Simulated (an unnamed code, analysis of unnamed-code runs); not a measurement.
# Where V_O (F centre) puts its levels in the gap of Li2O (Fm-3m)

Aim: at which Fermi levels does V_O (F centre) in Li2O (Fm-3m) change its charge? The model is a cell of 48 host atoms with 1 O taken out.

Calculated with the unnamed code; place-levels on LDA runs: charge-transition levels and formation energies with image-charge correction and potential alignment at the atomic sites.

## Step 1: Starting point

The cell holds 47 atoms: 32 Li and 15 O. Cell: a = 7.784 Å, b = 7.784 Å, c = 7.784 Å, α = 109.5°, β = 109.5°, γ = 109.5°. It derives from Li2O (space group Fm-3m). Nearest the centre at fractional (0.500, 0.250, 0.250): Li31 at 1.95 Å, Li5 at 1.95 Å, Li11 at 1.95 Å, Li14 at 1.95 Å, Li26 at 1.95 Å, Li25 at 1.95 Å, Li22 at 1.95 Å, Li10 at 1.95 Å.

Known beforehand: the electronic dielectric constant, 2.93, and the static one, 6.74, computed on the host (DFPT, PBEsol, on the LDA cell), and a cell off the functional's own equilibrium shifts the ionic part.

The cell's shortest repeat is 7.8 Å.

## Step 2: Charge states

Levels follow from differences of total energies between charge states, each relaxed by itself.

Each atom starts 0.05 Å or so off its site in a random direction: a symmetric start keeps its symmetry, and would miss off-centre moves and Jahn–Teller distortions. Forces are taken at the zone centre alone. The cell holds 1 electron fewer than the neutral one, with a uniform background that keeps it neutral on the whole. The electron count is odd, so at least one spin is unpaired; this run locks the moment at 1 μB.

One state's input; the others differ in charge, spin, start and seed, and in occupations where the table says so.

qp1_M1.relax_smeared/input.yaml

```yaml
crystal:
  lattice:
    - [-4.49390788, 4.49390788, 4.49390788]
    - [4.49390788, -4.49390788, 4.49390788]
    - [4.49390788, 4.49390788, -4.49390788]
  atoms:
    - { symbol: Li, position: [0.0, 0.0, 0.25] }
    - { symbol: Li, position: [0.0, 0.25, 0.0] }
    - { symbol: Li, position: [0.0, 0.5, 0.75] }
[... 2 atom lines left out ...]
    - { symbol: Li, position: [0.25, 0.25, 0.75] }
[... 4 atom lines left out ...]
    - { symbol: Li, position: [0.5, 0.5, 0.25] }
    - { symbol: Li, position: [0.5, 0.75, 0.0] }
[... 2 atom lines left out ...]
    - { symbol: Li, position: [0.75, 0.5, 0.0] }
[... 7 atom lines left out ...]
    - { symbol: Li, position: [0.25, 0.5, 0.0] }
[... 2 atom lines left out ...]
    - { symbol: Li, position: [0.5, 0.25, 0.0] }
    - { symbol: Li, position: [0.5, 0.5, 0.75] }
[... 4 atom lines left out ...]
    - { symbol: Li, position: [0.75, 0.75, 0.25] }
[... 1 atom line left out ...]
    - { symbol: O, position: [0.0, 0.25, 0.75] }
[... 1 atom line left out ...]
    - { symbol: O, position: [0.0, 0.75, 0.25] }
[... 1 atom line left out ...]
    - { symbol: O, position: [0.25, 0.25, 0.5] }
    - { symbol: O, position: [0.25, 0.5, 0.25] }
    - { symbol: O, position: [0.25, 0.75, 0.0] }
    - { symbol: O, position: [0.5, 0.0, 0.5] }
    - { symbol: O, position: [0.5, 0.25, 0.25] }
    - { symbol: O, position: [0.5, 0.5, 0.0] }
[... 1 atom line left out ...]
    - { symbol: O, position: [0.75, 0.0, 0.25] }
    - { symbol: O, position: [0.75, 0.25, 0.0] }
    - { symbol: O, position: [0.75, 0.5, 0.75] }
    - { symbol: O, position: [0.75, 0.75, 0.5] }
  supercell: [1, 1, 1]
  defects: [{ vacancy: 41 }]
total_charge: 1
basis:
  ecutwfc: 420
  xc_grid: 2
hamiltonian:
  xc: lda
kpoints:
  mp_grid: { grid: [1, 1, 1] }
magnetization:
  spin_polarized: true
  initial_magnetization: 1
  spin_locking: { lock_magnetization: hard }
scf:
  occupations: { method: fermi_dirac, width: 0.01 }
  max_iter: 80
output:
  forces: true
  charged_corrections: { epsilon: 2.93, static_epsilon: 6.74 }
relax:
  f_tol: 0.01
  max_steps: 80
  random_displacement: { amplitude: 0.05, seed: 7 }
checkpoint:
  write: "../qp1_M1.relax_smeared.run"
  compress: false
  write_wavefunctions: true
  write_every: 100000
```

Started as:

```bash
$ dft run input.yaml --threads 4 --pin off --max-ram 7536MiB --backend cpu --events-out ev --progress --plain --runs-dir out
```

The run of this state that the levels use, under LDA:

qp1_M1.point/input.yaml

```yaml
crystal:
  checkpoint: "../qp1_M1.relax_smeared.run"
  host: checkpoint
total_charge: 1
basis:
  ecutwfc: 420
  xc_grid: 2
hamiltonian:
  xc: lda
kpoints:
  mp_grid: { grid: [1, 1, 1] }
magnetization:
  spin_polarized: true
  initial_magnetization: 1
  spin_locking: { lock_magnetization: hard }
scf:
  occupations: { method: fermi_dirac, width: 0.01 }
  max_iter: 80
output:
  forces: true
  eigenvalues: true
  charged_corrections:
    epsilon: 2.93
    static_epsilon: 6.74
    defect_position: [0.5, 0.25, 0.25]
  eigenstates: { localisation: true }
  populations: true
  efg: {}
  band_densities: [{ bands: [v1, v1] }, { bands: [c1, c1] }]
  write_density: true
  write_potential: true
  volumetric_format: npy
  elf: true
checkpoint:
  write: "../qp1_M1.point.run"
  compress: false
  write_wavefunctions: false
  write_every: 100000
```

Started as:

```bash
$ dft run input.yaml --threads 4 --pin off --max-ram 7536MiB --backend cpu --events-out ev --progress --plain --runs-dir out
```

Relaxations under LDA at the zone centre alone; times on 4 threads of AMD EPYC 9R45, shared host:

```
charge  moment (μB)  occupations    outcome  steps  largest displacement against the far atoms (Å)   time
    +1            1  fermi-dirac  converged      5                                            0.17  3.9 s
     0            0  fermi-dirac  converged      4                                            0.10  1.9 s
```

Single points under LDA at the zone centre alone; times on 4 threads of AMD EPYC 9R45, shared host:

```
charge  moment (μB)  occupations    outcome   time
    +1            1  fermi-dirac  converged  3.9 s
     0            0  fermi-dirac  converged  0.8 s
```

Distances (Å) from the ideal centre to the nearest atoms after relaxation with LDA:

```
charge  moment (μB)       1.       2.       3.       4.       5.       6.
     0            0  Li 2.04  Li 2.04  Li 2.04  Li 2.04  Li 2.04  Li 2.04
    +1            1  Li 2.11  Li 2.11  Li 2.11  Li 2.12  Li 2.12  Li 2.12
```

## Step 3: place-levels, LDA

A charged cell interacts with its images and the background, and its potential has another zero than the host's. place-levels removes the first by a point-charge model, screened by the static dielectric constant since the ions have relaxed around the charge, and the second by comparing potentials at atoms far from the defect.

The host is a run of the defect-free crystal in the same cutoffs, grids and k-points, so that basis and sampling errors cancel in part in the differences. Its band edges come from a run of the primitive cell that searches the zone for them. Chemical potentials are energies per atom of O (O2 molecule), run with the same functional and cutoff.

levels.point.yaml

```yaml
host:
  run: host.point.run
  levels_from: { run: edges.point.run }
states: [qp1_M1.point.run, q0.point.run]
geometry_from:
  qp1_M1.point.run: qp1_M1.relax_smeared.run
  q0.point.run: q0.relax_smeared.run
chemical_potentials:
  O:
    energy: -552.351713
    dataset: "<sha256 of the dataset>"
epsilon: 2.93
static_epsilon: 6.74
vertical:
  - { from: qp1_M1.point.run, to: qp1_M1.point_neutral.run }
```

Started as:

```bash
$ dft place-levels levels.point.yaml -- --threads 4 --pin off --max-ram 7536MiB
```

Run time: 0.11 s. Hardware: 4 threads of AMD EPYC 9R45 (Zen 5), shared host.

**Question.** What will these runs give for the gap of the host and level (plus 1/0)?

Of the charges placed (0 and +1), the lowest changes at 2.23 eV (+1/0) above the valence top, in a gap of 4.96 eV. Charges above +1 and below 0 were not placed, so these runs say nothing of levels that involve them. States placed: +1 at 1 μB; 0 at 0 μB. Other spin states or structures, where not listed, weren't placed.

```
gap of the host                                                             : 4.96 eV (LDA)
level (plus 1/0)                                                            : 2.23 eV above the valence top
lowest of the charges placed, just above the valence top (0.02 eV)          : +1
lowest of the charges placed, just below the conduction bottom (0.02 eV)    : 0
lowest formation energy at mid-gap of the charges run, elemental references : 6.83 eV
```

The program doubts the alignment of potentials for at least one state, a sign that the cell is small. What this leaves open: sampling at the zone centre alone can move energies of charged and open-shell states by tenths of an eV or more in cells of this size; the images are only 7.8 Å apart; LDA makes the gap too small and tends to spread out bound carriers; where a gas molecule sets a chemical potential or the host's formation energy, its binding is uncorrected.

[Logs are printed without paths, hosts, clocks, repeated set-up lines and the standing remarks that a program may print on its own settings, such as how far it seeks lower states.]

[Hosts, paths, dates, database ids (printed as entryN), source tags and the programs' standing remarks are cut or masked in the printed files.]

[Where a table of states has a column of steps, it counts the stored structures, which are thinned; the runs took as many ionic steps or more.]

[A defect's name tells the site on which it was built; relaxed atoms can leave that site.]

[For some hosts the program warned that the k-mesh of the response run may be too coarse for force constants and the static dielectric constant; such warnings are not shown here.]
